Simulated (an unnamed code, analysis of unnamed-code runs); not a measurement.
# Sr2SnO4(001): segregation of V_O, part 2 of 2

How does the energy of V_O change with depth under the (001) face of Sr2SnO4? Model: a cell of 56 host atoms with 1 O taken out, a symmetric slab with vacuum.

unnamed code; plane-wave PAW DFT, PBEsol and LDA; a slab with vacuum, neutral defects.

So far. Step 2 (The clean slab): On a dense mesh the slab's energy differs by under 1 meV an atom, so the sampling is kept; the layers are compared at one sampling, where most of this error should cancel, which was not tested. Step 3 (Does the supercell reconstruct?): Atoms end at most 0.52 Å from the small cell's positions: the larger cell lets the slab distort, and the defects are built on the new structure.

### Step 5. Energies and states

Level of this step: plane-wave PAW DFT, PBEsol, periodic cell with vacuum; single point of a neutral defect in a slab on the structure relaxed with PBEsol; PAW set soft_1 (unnamed code).

Single points on the relaxed structures give the energies, all at one sampling, and show where the defect's states lie.

The input, layer1_M0.point.pbesol/input.yaml:

```yaml
crystal:
  lattice:
    - [8.128364, 0.0, 0.0]
    - [0.0, 8.128364, 0.0]
    - [0.0, 0.0, 23.0]
  atoms:
    - { symbol: Sr, position: [0.2710315, 0.19885752, 0.71597331] }
    - { symbol: Sr, position: [0.51125656, 0.53547479, 0.2812197] }
[... 2 atom lines left out ...]
    - { symbol: Sn, position: [0.49127069, 0.48994561, 0.64727148] }
[... 3 atom lines left out ...]
    - { symbol: O, position: [0.23832672, 0.54991891, 0.63097684] }
[... 4 atom lines left out ...]
    - { symbol: Sr, position: [0.2196835, 0.73414073, 0.715984] }
[... 7 atom lines left out ...]
    - { symbol: O, position: [0.55140309, 0.74844769, 0.65046941] }
[... 14 atom lines left out ...]
    - { symbol: O, position: [0.7507254, 0.44379603, 0.64390442] }
[... 17 atom lines left out ...]
    - { symbol: O, position: [0.99963283, 0.80064276, 0.35106988] }
basis:
  ecutwfc: 420
  xc_grid: 2
hamiltonian:
  xc: pbesol
  pseudopotentials: { kind: paw, paw: { folder: soft_1 }, xc_functional: pbe }
kpoints:
  mp_grid: { grid: [2, 2, 1] }
scf:
  occupations: { method: fermi_dirac, width: 0.01 }
  max_iter: 100
output:
  forces: true
  eigenvalues: true
  eigenstates: { localisation: true }
  populations: true
  write_density: true
  write_potential: true
  volumetric_format: npy
checkpoint:
  write: "../layer1_M0.point.pbesol.run"
  compress: false
  write_wavefunctions: false
  write_every: 100000
```

Command:

```console
> dft run input.yaml --threads 32 --pin off --max-ram 84787MiB --backend cuda --events-out ev --progress --plain --runs-dir out --max-vram 78GiB
```

Output:

```text
[...]
Crystal: 55 atoms, lattice volume = 1519.617 Å³
Basis set: ecut = 420 eV, 29653 PW (Γ), exchange–correlation on 120×120×320 points (8 copies of the dense FFT grid, shifted against one another)
Bands: 284, of which v1, the nominal top of the filled ones, is band 229 counted from 1 (228 counted from 0)
[...]
SCF iter   2: F=—  HF=-120915.688682 eV  |F-HF|=—  |Δ(HF+E_count)|=    5.11e1  Δρ=5.49e-2  dr2=2.32e1  ethr=3.10e-3  ⟨swp⟩=4.5  Hψ=2584  notcnv=0  defer=204
[...]
SCF iter  13: F=—  HF=-120909.868602 eV  |F-HF|=—  |Δ(HF+E_count)|=   1.12e-7  Δρ=2.81e-6  dr2=1.06e-7  ethr=9.52e-11  ⟨swp⟩=2.0  Hψ=1622  notcnv=0  defer=200
SCF iter  14: F=-120909.868602 eV  HF=-120909.868602 eV  |F-HF|=6.29e-9  |Δ(HF+E_count)|=   1.97e-8  Δρ=1.15e-6  dr2=1.97e-8  ethr=2.18e-11  ⟨swp⟩=32.0  Hψ=15045  notcnv=0
SCF 1 converged in 14 iterations: F = -120909.868602 eV  dr2 = 1.97e-8
[...]
SCF converged after 14 iterations
[...]
--- Löwdin populations: 55 sites ---
[...]
spilling = 0.012704 (of n_electrons = 458.000000)
[...]
```

It took 3.9 s on 1 × NVIDIA GB200 with 32 threads of Arm Neoverse V2, shared host; peak memory 2.1 GiB.

The column dr2 measures how far the density is from self-consistency, as an energy; F and HF (Harris–Foulkes) agree once it is small.

States next to the filling edge at the first k-point, on the run's own zero (eigenstates.tsv). The participation number counts the atoms that a state is spread over, of 55; bands count from 0.

```csv
spin,band,energy (eV),occupation,participation,largest share on,share
both,223,2.565,2.00,10.3,O35,0.23
both,224,2.618,2.00,6.8,O21,0.31
both,225,2.624,2.00,12.8,O20,0.13
both,226,2.649,2.00,13.6,O48,0.17
both,227,2.689,2.00,9.3,O7,0.21
both,228,3.928,2.00,9.2,Sn5,0.27
both,229,5.509,0.00,21.3,O20,0.08
both,230,5.700,0.00,9.9,Sr14,0.15
both,231,6.268,0.00,29.4,Sn5,0.06
both,232,6.589,0.00,27.1,O20,0.07
both,233,7.139,0.00,7.2,Sr1,0.22
```

Under PBEsol, periodic cell with vacuum at the first k-point of a 2×2×1 Γ-centred mesh, the highest filled state is spread over 9 of 55 atoms, and the lowest empty one, 1.58 eV above it, is spread over 21 of 55 atoms.

Against the clean slab and O (O2 molecule):

```
layer  depth (Å)  total moment (μB)  formation energy (eV)  against the deepest layer (eV)
    1       0.00                  0                   4.06                           -0.49
    1       0.00                  2                   5.30                            0.74
    2       1.75                  0                   4.43                           -0.12
    2       1.75                  2                   5.70                            1.15
    3       4.06                  0                   4.55                            0.00
    3       4.06                  2                   5.97                            1.41
```

### Step 6. The same structures under LDA

LDA on the same structures tests whether the order of the layers belongs to the functional.

layer1_M0.point.lda/input.yaml, as its differences from layer1_M0.point.pbesol/input.yaml of step 5:

```diff
@@ -24,3 +24,3 @@
 hamiltonian:
-  xc: pbesol
+  xc: lda
   pseudopotentials: { kind: paw, paw: { folder: soft_1 }, xc_functional: pbe }
@@ -30,3 +30,3 @@
   occupations: { method: fermi_dirac, width: 0.01 }
-  max_iter: 100
+  max_iter: 80
 output:
@@ -36,7 +36,4 @@
   populations: true
-  write_density: true
-  write_potential: true
-  volumetric_format: npy
 checkpoint:
-  write: "../layer1_M0.point.pbesol.run"
+  write: "../layer1_M0.point.lda.run"
   compress: false
```

Output:

```text
[...]
Crystal: 55 atoms, lattice volume = 1519.617 Å³
Basis set: ecut = 420 eV, 29653 PW (Γ), exchange–correlation on 120×120×320 points (8 copies of the dense FFT grid, shifted against one another)
Bands: 284, of which v1, the nominal top of the filled ones, is band 229 counted from 1 (228 counted from 0)
[...]
SCF iter   2: F=—  HF=-119417.885671 eV  |F-HF|=—  |Δ(HF+E_count)|=    5.13e1  Δρ=5.63e-2  dr2=2.49e1  ethr=3.10e-3  ⟨swp⟩=4.8  Hψ=2591  notcnv=0  defer=203
[...]
SCF iter  12: F=—  HF=-119410.601034 eV  |F-HF|=—  |Δ(HF+E_count)|=   6.92e-8  Δρ=4.81e-6  dr2=2.89e-7  ethr=2.81e-10  ⟨swp⟩=2.8  Hψ=1791  notcnv=0  defer=200
SCF iter  13: F=-119410.601034 eV  HF=-119410.601034 eV  |F-HF|=7.35e-9  |Δ(HF+E_count)|=  6.40e-10  Δρ=1.83e-6  dr2=3.91e-8  ethr=2.18e-11  ⟨swp⟩=28.0  Hψ=9150  notcnv=0
SCF 1 converged in 13 iterations: F = -119410.601034 eV  dr2 = 3.91e-8
[...]
SCF converged after 13 iterations
[...]
--- Löwdin populations: 55 sites ---
[...]
spilling = 0.012778 (of n_electrons = 458.000000)
[...]
```

Run time: 2.8 s. Hardware: 1 × NVIDIA GB200 with 32 threads; peak memory 2.1 GiB.

Against the clean slab and O (O2 molecule):

```csv
layer,depth (Å),total moment (μB),formation energy (eV),against the deepest layer (eV)
1,0.00,0,4.29,-0.55
1,0.00,2,5.68,0.84
2,1.75,0,4.92,0.08
2,1.75,2,6.24,1.40
3,4.06,0,4.84,0.00
3,4.06,2,6.41,1.57
```

The highest layer obtained now stands −0.55 eV from the deepest, against −0.49 eV before.

### Step 7. Results

| Quantity | Value |
| --- | --- |
| highest less deepest of the layers obtained (PBEsol) | -0.49 eV |
| layer of the lowest energy (PBEsol) | 1 |
| highest less deepest of the layers obtained (LDA) | -0.55 eV |
| layer of the lowest energy (LDA) | 1 |

What this shows: Under PBEsol V_O is 0.49 eV lower in layer 1 than in layer 3, 4.1 Å down, so it segregates to the surface. At 600 K the Boltzmann factor between the best layer and the deepest is about 10^4 a site, entropy of vibration left out. The two deepest layers differ by 0.12 eV, so it has not levelled off: the slab is too thin, or the sites are unlike. The functionals give the same layer as lowest. The clean slab's gap at this sampling is 2.70 eV. Limits: neutral states alone; one site a layer, which need not be the same crystallographic site in every layer, at most four layers; one defect on one side of the slab, 8.1 Å from its images and with no dipole correction; the deepest layer of so thin a slab is not yet bulk, and the thickness was not varied; the in-plane lattice is the database's, not relaxed here; no adsorbates, no temperature.

[Logs are printed without paths, hosts, clocks, repeated set-up lines and the standing remarks that a program may print on its own settings, such as how far it seeks lower states.]

[Hosts, paths, dates, database ids (printed as entryN), source tags and the programs' standing remarks are cut or masked in the printed files.]

[Maps of the electrostatic potential energy from the unnamed code leave out the sawtooth potential of an applied field or a dipole correction, so their vacuum need not be flat.]
